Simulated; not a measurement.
# EuAl2Si2: parallel and opposed starts

Aim: find out whether EuAl2Si2 carries moments, and which collinear order costs least.

Program: an electronic-structure code. Level of theory: PBEsol with U = 6 eV on Eu f; plane-wave spin-polarised DFT, collinear, default PAW files, self-consistent single point. Results are calculated unless marked as measured.

### 1. The starting structure

The structure is trigonal, space group P-3m1 (No. 164). Conventional cell: a = 4.181 Å, b = 4.181 Å, c = 7.259 Å, α = 90.00°, β = 90.00°, γ = 120.00°. Nearest to Eu lie 6 Si at 3.07 Å. Nearest to Al lie 4 Si at 2.54 to 2.67 Å. Nearest to Si lie 4 Al at 2.54 to 2.67 Å and 3 Eu at 3.07 Å. Farther neighbours are not listed.

### 2. Order 1, typed as ferro +

The first start has every moment pointing the same way.

File input.yaml:

```yaml
crystal:
  lattice:
    - [4.181, 0.0, 0.0]
    - [-2.0905, 3.6208522132, 0.0]
    - [0.0, 0.0, 7.259]
  atoms:
    - { symbol: Eu, position: [0.0, 0.0, 0.0], spin: 7.0 }
    - { symbol: Al, position: [0.3333333333, 0.6666666667, 0.6298] }
    - { symbol: Al, position: [0.6666666667, 0.3333333333, 0.3702] }
    - { symbol: Si, position: [0.3333333333, 0.6666666667, 0.2617] }
    - { symbol: Si, position: [0.6666666667, 0.3333333333, 0.7383] }
magnetization:
  spin_polarized: true
kpoints:
  mp_grid: { grid: [12, 12, 6] }
hamiltonian:
  xc: pbesol
  hubbard:
    sites: [{ species: Eu, l: f, u_eff: 6.0 }]
    projectors: ortho-atomic
scf:
  occupations: { method: fermi_dirac, width: 0.1 }
  lower_state_search: "off"
checkpoint:
  write: ground.run
  compress: false
  write_wavefunctions: false
  write_every: 100000
output:
  write_density: true
  write_potential: true
  elf: true
  volumetric_format: npy
```

The run is started by

```
> dft run input.yaml --threads 4 --pin off --max-ram 8192MiB --backend cpu --events-out ev --progress --plain --runs-dir out
```

Numbers of over 12 decimals in the logs are rounded to 6 here.

The program printed:

```text
Engine: dft, aarch64-unknown-linux-gnu
Pseudopotentials: kind: paw
Pseudopotential: Eu, paw, valence charge 17, recommended cutoff 420 eV (normal), Eu.paw
Pseudopotential: Al, paw, valence charge 3, recommended cutoff 420 eV (normal), Al.paw
Pseudopotential: Si, paw, valence charge 4, recommended cutoff 420 eV (normal), Si.paw
Functional definition: PBEsol
  exchange = pbesol_x
  correlation = pbesol_c
Crystal: 5 atoms, lattice volume = 109.892 Å³
Basis set: ecut = 420 eV, 2071 PW (Γ)
Bands: 24, of which v1, the nominal top of the filled ones, is band 16 counted from 1 (15 counted from 0)
Symmetry: 12 space group operations
Space group: P-3m1 (ITA 164), of the structure as read, at distance tolerance 4.8e-5 Å
Magnetic group: BNS 164.85 (UNI 1315), of the structure as read, at distance tolerance 4.8e-5 Å
k-points: 100 of 864
Non-local potential: Eu, projectors of the file, l = 0: 3, l = 1: 2, l = 2: 2, l = 3: 3
Non-local potential: Al, projectors of the file, l = 0: 2, l = 1: 2, l = 2: 1
Non-local potential: Si, projectors of the file, l = 0: 2, l = 1: 2, l = 2: 2
PAW form: soft (Blöchl's): semilocal exchange-correlation on the pseudo side does not see the compensation charge
PAW frozen core: Eu, regenerated for the run's functional, and the local potential with it (the file was generated under x = pbe(κ = 0.804, μ = 0.219515), c = pbe(β = 0.066725))
PAW frozen core: Al, regenerated for the run's functional, and the local potential with it (the file was generated under x = pbe(κ = 0.804, μ = 0.219515), c = pbe(β = 0.066725))
PAW frozen core: Si, regenerated for the run's functional, and the local potential with it (the file was generated under x = pbe(κ = 0.804, μ = 0.219515), c = pbe(β = 0.066725))
PAW one-centre angular grid: Eu, 590 points (default); XC on 64 Gauss nodes
PAW one-centre angular grid: Al, 110 points (default); XC on 64 Gauss nodes
PAW one-centre angular grid: Si, 110 points (default); XC on 64 Gauss nodes
Initial density: superposition of atomic densities (chi_scale 0.1, normalization cell)
Starting moments: Σ|m| = 7 μB on 1 of 5 sites
Initial wavefunctions: pseudopotential atomic-orbital guess
Functional: x = pbesol(κ = 0.804, μ = 0.123457), c = pbesol(β = 0.046)
SCF iter   1: F=—  HF=-10956.470943 eV  |F-HF|=—  |Δ(HF+E_count)|=         —  Δρ=1.95e-1 (↑1.95e-1 ↓1.48e-1)  dr2=4.36e0  dr2_m=2.94e1  M=7.106 μB ∫|m|=7.545 μB  β_m=1.00  ethr=3.10e-3  ⟨swp⟩=6.4  Hψ=26032  notcnv=0
preconditioner: auto → Kerker (q_TF=auto, 2.209 Å⁻¹)  [metal: Δε(μ)=0.005 eV  Ē_g=8.860 eV  σ=0.100 eV  W_gap=0.01  n_scr=22 (ndim 8)  ℏωp=18.1 eV  f_vac=0.000  D(μ)=0.65/eV (n_scr^D=2)]
spin=Collinear: Kerker preconditioning applied to the charge; magnetization (m = ρ↑ − ρ↓) channel mixes plain (no charge-response kernel on spin).
SCF iter   2: F=—  HF=-10948.845877 eV  |F-HF|=—  |Δ(HF+E_count)|=    7.63e0  Δρ=3.42e-2 (↑3.42e-2 ↓1.84e-2)  dr2=1.58e0  dr2_m=5.20e-1  M=7.028 μB ∫|m|=7.353 μB  β_m=1.00  ethr=3.10e-3  ⟨swp⟩=3.1  Hψ=13085  notcnv=0  defer=367
SCF iter   3: F=—  HF=-10951.619560 eV  |F-HF|=—  |Δ(HF+E_count)|=    2.77e0  Δρ=7.81e-3 (↑7.81e-3 ↓6.64e-3)  dr2=3.79e-1  dr2_m=4.68e-3  M=7.015 μB ∫|m|=7.259 μB  β_m=1.00  ethr=3.10e-3  ⟨swp⟩=3.3  Hψ=10057  notcnv=0  defer=365
SCF iter   4: F=—  HF=-10954.351362 eV  |F-HF|=—  |Δ(HF+E_count)|=    2.73e0  Δρ=4.79e-3 (↑4.79e-3 ↓2.88e-3)  dr2=2.38e-2  dr2_m=9.39e-3  M=7.013 μB ∫|m|=7.228 μB  β_m=0.30  ethr=1.22e-3  ⟨swp⟩=3.3  Hψ=9969  notcnv=0  defer=359
SCF iter   5: F=—  HF=-10956.522763 eV  |F-HF|=—  |Δ(HF+E_count)|=    2.17e0  Δρ=4.58e-3 (↑1.61e-3 ↓4.58e-3)  dr2=2.32e-2  dr2_m=7.60e-3  M=7.016 μB ∫|m|=7.224 μB  β_m=0.30  ethr=7.68e-5  ⟨swp⟩=2.7  Hψ=11093  notcnv=0  defer=300
SCF iter   6: F=—  HF=-10957.239187 eV  |F-HF|=—  |Δ(HF+E_count)|=   7.16e-1  Δρ=9.33e-3 (↑9.33e-3 ↓2.75e-3)  dr2=4.74e-2  dr2_m=3.53e-2  M=6.999 μB ∫|m|=7.190 μB  β_m=0.30  ethr=7.48e-5  ⟨swp⟩=2.7  Hψ=9703  notcnv=0  defer=300
SCF iter   7: F=—  HF=-10957.557961 eV  |F-HF|=—  |Δ(HF+E_count)|=   3.19e-1  Δρ=2.89e-3 (↑2.33e-3 ↓2.89e-3)  dr2=1.16e-3  dr2_m=6.67e-3  M=7.011 μB ∫|m|=7.208 μB  β_m=1.00  ethr=7.48e-5  ⟨swp⟩=2.2  Hψ=8955  notcnv=0  defer=301
SCF iter   8: F=—  HF=-10957.731229 eV  |F-HF|=—  |Δ(HF+E_count)|=   1.73e-1  Δρ=7.56e-4 (↑5.25e-4 ↓7.56e-4)  dr2=3.99e-4  dr2_m=2.83e-4  M=7.013 μB ∫|m|=7.207 μB  β_m=1.00  ethr=3.75e-6  ⟨swp⟩=2.0  Hψ=7965  notcnv=0  defer=299
SCF iter   9: F=—  HF=-10957.796801 eV  |F-HF|=—  |Δ(HF+E_count)|=   6.56e-2  Δρ=3.85e-4 (↑3.42e-4 ↓3.85e-4)  dr2=3.74e-4  dr2_m=4.23e-5  M=7.013 μB ∫|m|=7.208 μB  β_m=1.00  ethr=1.29e-6  ⟨swp⟩=2.0  Hψ=7689  notcnv=0  defer=299
SCF iter  10: F=—  HF=-10957.826148 eV  |F-HF|=—  |Δ(HF+E_count)|=   2.93e-2  Δρ=4.22e-4 (↑4.22e-4 ↓1.63e-4)  dr2=5.36e-5  dr2_m=8.50e-5  M=7.012 μB ∫|m|=7.206 μB  β_m=0.30  ethr=1.21e-6  ⟨swp⟩=2.0  Hψ=7690  notcnv=0  defer=299
Mixer restart at iter 10: flushing history
spin-set hold released at iteration 10 (settled: charge residual and site-moment steps within their bounds): the magnetisation degrees of freedom join the quasi-Newton model from the next iteration; the mixer history was flushed
SCF iter  11: F=—  HF=-10957.840148 eV  |F-HF|=—  |Δ(HF+E_count)|=   1.40e-2  Δρ=2.45e-4 (↑1.40e-4 ↓2.45e-4)  dr2=3.78e-5  dr2_m=3.41e-5  M=7.013 μB ∫|m|=7.206 μB  β_m=0.65  ethr=1.73e-7  ⟨swp⟩=2.0  Hψ=7956  notcnv=0  defer=299
SCF iter  12: F=—  HF=-10957.854934 eV  |F-HF|=—  |Δ(HF+E_count)|=   1.48e-2  Δρ=1.24e-3 (↑1.24e-3 ↓1.09e-4)  dr2=1.19e-3  dr2_m=4.54e-4  M=7.011 μB ∫|m|=7.202 μB  β_m=0.49  ethr=1.22e-7  ⟨swp⟩=3.1  Hψ=11507  notcnv=0  defer=299
SCF iter  13: F=—  HF=-10957.854411 eV  |F-HF|=—  |Δ(HF+E_count)|=   5.23e-4  Δρ=2.21e-4 (↑2.21e-4 ↓1.32e-4)  dr2=6.25e-6  dr2_m=3.14e-5  M=7.013 μB ∫|m|=7.204 μB  β_m=0.75  ethr=1.22e-7  ⟨swp⟩=2.7  Hψ=8673  notcnv=0  defer=299
SCF iter  14: F=—  HF=-10957.854425 eV  |F-HF|=—  |Δ(HF+E_count)|=   1.39e-5  Δρ=7.88e-5 (↑7.88e-5 ↓3.18e-5)  dr2=1.96e-6  dr2_m=3.04e-6  M=7.013 μB ∫|m|=7.205 μB  β_m=0.87  ethr=2.02e-8  ⟨swp⟩=2.0  Hψ=6730  notcnv=0  defer=299
SCF iter  15: F=-10957.854425 eV  HF=-10957.854425 eV  |F-HF|=2.87e-9  |Δ(HF+E_count)|=   3.58e-7  Δρ=1.70e-6 (↑1.64e-6 ↓1.70e-6)  dr2=2.08e-8  dr2_m=1.08e-9  M=7.013 μB ∫|m|=7.205 μB  ethr=3.23e-10  ⟨swp⟩=10.2  Hψ=28104  notcnv=0
SCF 1 converged in 15 iterations: F = -10957.854425 eV  dr2 = 2.08e-8
  greatest PAW one-centre occupation: 1.000 electrons in one spin orbital (limit 2), on the Eu atom at site 0 (counted from 0), in its partial waves of l = 0
SCF converged after 15 iterations
Magnetization: 7.0128 μB (19.0064 up, 11.9936 down)
Absolute magnetization: 7.2050 μB (∫|ρ↑−ρ↓|, with the PAW one-centre terms)
Spin contamination: 0.0465 ħ² per cell (⟨S²⟩ above its minimum at these occupations)
Per-site moments (μB) at R_I (Å): [(6.874924, 1.267101), (-0.00844941, 1.047396), (-0.00844941, 1.047396), (-0.023716, 1.047396), (-0.023716, 1.047396)]
Free energy (F): -10957.854425 eV
Harris-Foulkes:  -10957.854425 eV  (|F-HF|=2.87e-9)
Internal energy: -10957.829846 eV  (E = F + TS)
E sigma→0 (E₀):  -10957.842136 eV
Entropy (-TS):   -0.024579 eV (-4.916 meV/atom)
Fermi energy:    7.834237 eV
--- Per-component energies (eV) ---
  E_band       = -19.031519
  E_kinetic    = 475.221550
  E_local      = -2717.233688  (includes V_loc(G=0)·N_el)
  E_nonlocal   = 553.850113
  E_hartree    = 1140.665985
  E_xc         = -362.656495
  E_vxc        = -352.554895  (∫ρ·V_xc dr)
  E_hubbard    = 0.247453  (on-site DFT+U / exact-exchange correction)
  E_vhub       = -20.314957  (the Hubbard potential's part of the band-sum identity)
  E_paw        = -8197.134575  (= ΣΔE_a)
  E_vpaw       = -239.330283  (= ΣTr[D̂ρ^β])
  E_aug_tail   = 0.000009  (compensation charges beyond the density's cutoff)
  E_ewald      = -1851.478428
  E_core_change = 0.688230  (= ΣΔE_core)
  E_smearing   = -0.024579  (= −TS)
  E_closure    = 0.000000  (closes the sum)
  Σ components = -10957.854425   (vs F -10957.854425, Δ=0.00e0)
--- Band table (eV; the first three rows and the last of 200) ---
  k-point 0 ↑: bands = [... 12 lower, 6.1756, 6.2688, 6.4991, 6.4991, 8.0762, 8.3668, 8.3668, 8.6464, ... 4 higher]
  k-point 1 ↑: bands = [... 12 lower, 6.1772, 6.2688, 6.5938, 6.5938, 7.4604, 8.0960, 8.0960, 8.3665, ... 4 higher]
  k-point 2 ↑: bands = [... 12 lower, 6.1805, 6.2688, 6.5575, 6.8375, 6.8375, 7.6259, 7.6259, 8.3365, ... 4 higher]
  k-point 99 ↓: bands = [... 12 lower, 9.3336, 9.3336, 11.1196, 12.0451, 12.6421, 12.6421, 13.0999, 13.4628, ... 4 higher]
Occupation matrices written to <dir>
```

Wall time 15 s (4 threads of Arm Neoverse V2, shared host); peak memory 0.79 GiB.

In the SCF lines HF is the Harris–Foulkes energy and dr2 the Hartree energy of the density residual, in eV; the loop may stop once dr2 is under the threshold and the program's other checks hold. Hψ counts applications of the Hamiltonian.

Site moment by atom:

```
atom  site moment (μB)
 Eu1              6.87
 Al2             -0.01
 Al3             -0.01
 Si4             -0.02
 Si5             -0.02
```

The run ends ferromagnetic, with moments up to 6.87 μB.

Spin density in the ac plane at fractional y = 0.333, with atoms of Al and Si within 0.2 Å of it.

Values in units of 1e-2 e/Å³, 24 rows by 14 columns, each cell a mean:
```
 1.8  2.6  3.3  3.0  2.0  1.3  0.8  0.5  0.3  0.3  0.3  0.5  0.7  1.1
 1.4  1.8  2.2  2.0  1.5  1.1  0.6  0.3  0.1  0.0  0.1  0.2  0.5  0.9
 0.9  1.1  1.2  1.2  0.9  0.7  0.3  0.0 -0.4 -0.6 -0.5 -0.2  0.2  0.5
 0.6  0.7  0.8  0.8  0.6  0.4  0.0 -0.4 -0.8 -1.0 -0.9 -0.6 -0.1  0.3
 0.3  0.4  0.5  0.5  0.3  0.1 -0.2 -0.6 -0.7 -0.6 -0.7 -0.6 -0.3  0.0
 0.1  0.2  0.3  0.3  0.1  0.0 -0.4 -0.5 -0.3 -0.2 -0.3 -0.5 -0.4 -0.2
 0.0  0.1  0.2  0.1  0.0 -0.2 -0.4 -0.4 -0.2 -0.1 -0.1 -0.4 -0.4 -0.3
-0.1  0.0  0.1  0.0 -0.1 -0.2 -0.4 -0.4 -0.2 -0.1 -0.1 -0.3 -0.4 -0.3
-0.1  0.0  0.0  0.0 -0.1 -0.2 -0.3 -0.3 -0.2 -0.1 -0.2 -0.3 -0.3 -0.2
-0.1  0.0  0.0  0.0 -0.1 -0.1 -0.2 -0.2 -0.1 -0.1 -0.1 -0.2 -0.2 -0.1
-0.1  0.0  0.0  0.0  0.0 -0.1 -0.1 -0.1 -0.1 -0.1 -0.1 -0.1 -0.1 -0.1
 0.0  0.0  0.0  0.0  0.0  0.0 -0.1  0.0  0.0  0.0  0.0  0.0  0.0 -0.1
 0.0  0.0  0.0  0.0  0.0 -0.1  0.0  0.0  0.0  0.0  0.0  0.0  0.0 -0.1
-0.1 -0.1  0.0  0.0 -0.1 -0.1 -0.1 -0.1  0.0  0.0  0.0  0.0 -0.1 -0.1
-0.1 -0.1  0.0  0.0 -0.1 -0.2 -0.2 -0.1  0.0  0.0  0.0 -0.1 -0.2 -0.2
-0.1  0.0  0.0  0.0 -0.1 -0.2 -0.3 -0.2 -0.1  0.0 -0.1 -0.1 -0.3 -0.2
-0.1  0.0  0.1  0.1 -0.1 -0.2 -0.2 -0.2 -0.1  0.0 -0.1 -0.2 -0.3 -0.2
 0.0  0.1  0.2  0.2  0.1  0.0 -0.1 -0.1 -0.1 -0.1 -0.1 -0.1 -0.1 -0.1
 0.2  0.3  0.4  0.4  0.2  0.1  0.1  0.0  0.1  0.1  0.1  0.0  0.1  0.1
 0.4  0.6  0.7  0.6  0.5  0.3  0.3  0.2  0.2  0.2  0.2  0.2  0.2  0.3
 0.8  1.0  1.1  1.1  0.8  0.6  0.5  0.4  0.3  0.3  0.3  0.4  0.4  0.5
 1.2  1.6  1.9  1.7  1.3  0.9  0.6  0.5  0.4  0.4  0.4  0.5  0.6  0.8
 1.7  2.5  3.1  2.8  1.9  1.3  0.8  0.6  0.5  0.5  0.5  0.6  0.8  1.1
 2.0  3.0  3.8  3.4  2.2  1.4  0.9  0.6  0.5  0.4  0.5  0.6  0.8  1.2
```
Columns run along a (4.2 Å), rows up along c (7.3 Å). Atoms in or near the plane, at fractional coordinates: Al at (0.67, 0.37), Si at (0.67, 0.74).

Valence density in the ac plane at fractional y = 0.333, with atoms of Al and Si within 0.2 Å of it. It is the smooth field of the valence electrons, not physical close to the nuclei.

Ten even steps from '_' (0.05 e/Å³) to '@' (0.39 e/Å³), each cell a mean:
```
::==++==::..................
::::----::..::::--------::..
..........::--++######**==::
::......::--++%%@@@@@@@@**==
--::....::==%%@@%%**##@@%%++
==::::::--++@@@@==..--%%@@##
==--::::==**@@@@==..--##@@##
==--::::--++%%@@##++##@@@@**
--::::::--==**%%@@@@@@@@##++
::::....::--==**##%%%%**++--
..........::--==******++--::
..........::--==++++++==--::
..........::--------------::
::......::::----..__..::----
--::::::----==::______..====
==------====++--..____::==++
==========++++==::..::--++++
================--::--======
==========----::::::::::----
----==----::..............::
::------::....____________..
::--==--::..______________..
::==++++::..________________
::==**++--..______________..
```
Columns run along a (4.2 Å), rows up along c (7.3 Å). Atoms in or near the plane, at fractional coordinates: Al at (0.67, 0.37), Si at (0.67, 0.74).

[end of part 1 of 2]

[Logs and program files are shortened in this print: banners, set-up blocks, solver, clock and traceback lines can be left out without a mark of their own.]

[Logs are printed without paths, hosts, clocks, repeated set-up lines and the standing remarks that a program may print on its own settings, such as how far it seeks lower states.]

[Hosts, paths, dates, database ids (printed as entryN), source tags and the programs' standing remarks are cut or masked in the printed files.]

[Where a cell is said to come from a database of computed structures, the database is the Materials Project.]
